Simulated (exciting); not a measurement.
Two BSE runs for the Sn L₃ edge of SnSe, space group Fm-3m. Run A: exciting, all-electron LAPW+lo, LDA, exchange and screened direct term (singlet BSE), 4×4×4 shifted k points, 21 conduction bands, |G+q| up to 3 bohr⁻¹ (2 in the exchange term), full RPA screening with nempty = 44, Lorentzian half width 1.38 eV. Run B differs in one setting: k mesh, kernel cutoff, basis, band set, screening or width.

Energy from the Kohn–Sham onset, core level to the lowest empty state found on the meshes used; one zero for both, scaled to A's maximum:

```
E (eV)     A     B
  -8.5  0.02  0.01
  -8.0  0.02  0.01
  -7.5  0.02  0.01
  -7.0  0.03  0.01
  -6.5  0.03  0.01
  -6.0  0.03  0.01
  -5.5  0.03  0.01
  -5.0  0.04  0.01
  -4.5  0.04  0.01
  -4.0  0.04  0.01
  -3.5  0.05  0.01
  -3.0  0.05  0.01
  -2.5  0.06  0.01
  -2.0  0.07  0.02
  -1.5  0.07  0.02
  -1.0  0.09  0.02
  -0.5  0.10  0.03
   0.0  0.13  0.05
   0.5  0.15  0.08
   1.0  0.19  0.13
   1.5  0.23  0.16
   2.0  0.27  0.21
   2.5  0.32  0.34
   3.0  0.37  0.47
   3.5  0.40  0.39
   4.0  0.44  0.34
   4.5  0.48  0.47
   5.0  0.53  0.60
   5.5  0.58  0.64
   6.0  0.62  0.68
   6.5  0.65  0.62
   7.0  0.70  0.66
   7.5  0.76  0.72
   8.0  0.83  0.92
   8.5  0.90  1.15
   9.0  0.94  1.15
   9.5  0.97  1.16
  10.0  0.98  1.20
  10.5  0.97  1.13
  11.0  0.96  0.93
  11.5  0.96  0.96
  12.0  0.97  0.96
  12.5  0.99  1.14
  13.0  1.00  1.23
  13.5  0.99  1.13
  14.0  0.97  1.13
  14.5  0.95  1.04
  15.0  0.92  0.87
  15.5  0.90  0.88
  16.0  0.90  0.93
  16.5  0.90  1.02
  17.0  0.90  0.99
  17.5  0.90  0.99
  18.0  0.90  1.08
  18.5  0.88  1.03
  19.0  0.84  1.03
```

Question: Which is the likeliest?

The half width (eV) from 1.38 to 0.34. Against run A the r.m.s. difference is 16 %. The highest maximum lies at 12.8 eV (1.27), against 13.1 eV (1.00). Only the width of each line changes; the area stays. A table step wider than the lines misses their tops. Other settings could leave a like mark; this is the change that was made.

Wall times in the study that this comes from, which may hold more runs than are used here (exciting, LDA, LAPW, SnSe, 2 atoms, k-mesh 4×4×4), on shared hosts:

| run | empty bands | hardware | runs | wall time |
| --- | --- | --- | --- | --- |
| SCF | – | 2 MPI ranks of Intel Xeon at 2.50GHz (Skylake/Cascade Lake) | 2 | 34 s each |
| core-level BSE | 21 | 2 MPI ranks of Intel Xeon at 2.50GHz (Skylake/Cascade Lake) | 1 | 39 min |
| core-level BSE, from stored matrix elements | 21 | 2 threads of Intel Xeon at 2.50GHz (Skylake/Cascade Lake) | 1 | 4.7 min |

Each time is that of one step. Some steps read the files of earlier runs, which need not all be listed here.

[Banner, clock and machine lines of the logs are left out without a mark of their own.]

[Logs are printed without paths, hosts, clocks, repeated set-up lines and the standing remarks that a program may print on its own settings, such as how far it seeks lower states.]

[Hosts, paths, dates, database ids (printed as entryN), source tags and the programs' standing remarks are cut or masked in the printed files.]
